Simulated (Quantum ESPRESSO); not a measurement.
Entries from a set of simulations; values are calculated unless marked as measured.

```xyz
3
Lattice="0.000 2.694 2.694 2.694 0.000 2.694 2.694 2.694 0.000" Properties=species:S:1:pos:R:3 pbc="T T T" subject="CeO2 (Fm-3m): zone-centre phonons" method="DFT LDA, scalar-relativistic, plane waves, JTH PAW pseudopotentials" program="Quantum ESPRESSO 7.5" settings_of_one_run="cutoff 50 Ry, 8×8×8 k-mesh, fixed occupations, response threshold 1.00e-18, field response on, q point (0, 0, 0)" notes="Left out of this account: PBE with JTH PAW, since it is gradient-corrected and no frozen-mode check or second program bears its response out. What is said of the levels holds for those shown. These are harmonic frequencies at zero temperature: anharmonic shifts and linewidths and thermal expansion are left out. Spin-orbit coupling is left out, which can matter for the heavy elements here." space_group_after_relaxation="Fm-3m" volume_per_atom="13.0 Å³" gap_on_the_k_mesh="1.94 eV" highest_optical_zone_centre_mode_no_lo_to_term="444.8 cm⁻¹" lowest_optical_zone_centre_mode="300.2 cm⁻¹" highest_mode_moved_by_the_lo_to_term="540.9 cm⁻¹" mean_high_frequency_dielectric_constant="7.93" largest_born_charge_in_size_third_of_the_trace="5.76 e" mean_static_dielectric_constant="25.7" imaginary_optical_modes_at_the_zone_centre_no_q_mesh_in_this_session="none"
Ce    0.000    0.000    0.000
O     1.347    1.347    1.347
O     4.040    4.040    4.040
```

Wall times in the study that this comes from, which may hold more runs than are used here (LDA, CeO2, 3 atoms, cutoff 50 Ry), on shared hosts:

| program | run | k-mesh | hardware | runs | wall time |
| --- | --- | --- | --- | --- | --- |
| Quantum ESPRESSO's pw.x | SCF | 6×6×6 | 4 MPI ranks of Arm Neoverse V2 | 1 | 14 s |
| Quantum ESPRESSO's pw.x | cell relaxation | 8×8×8 | 4 MPI ranks of Arm Neoverse V2 | 1 | 2.2 min |
| Quantum ESPRESSO's pw.x | SCF | 8×8×8 | 4 MPI ranks of Arm Neoverse V2 | 1 | 39 s |
| Quantum ESPRESSO's ph.x | phonons by linear response | 8×8×8 | 4 MPI ranks of Arm Neoverse V2 | 1 | 3.6 min |
| Quantum ESPRESSO's dynmat.x | zone-centre modes, IR and Raman | 8×8×8 | 1 thread of Arm Neoverse V2 | 2 | 0.47 s each |

Each time is that of one step. Some steps read the files of earlier runs, which need not all be listed here.

[Host names and launcher messages were left out of these logs when they were recorded.]

[Logs are printed without paths, hosts, clocks, repeated set-up lines and the standing remarks that a program may print on its own settings, such as how far it seeks lower states.]

[Hosts, paths, dates, database ids (printed as entryN), source tags and the programs' standing remarks are cut or masked in the printed files.]
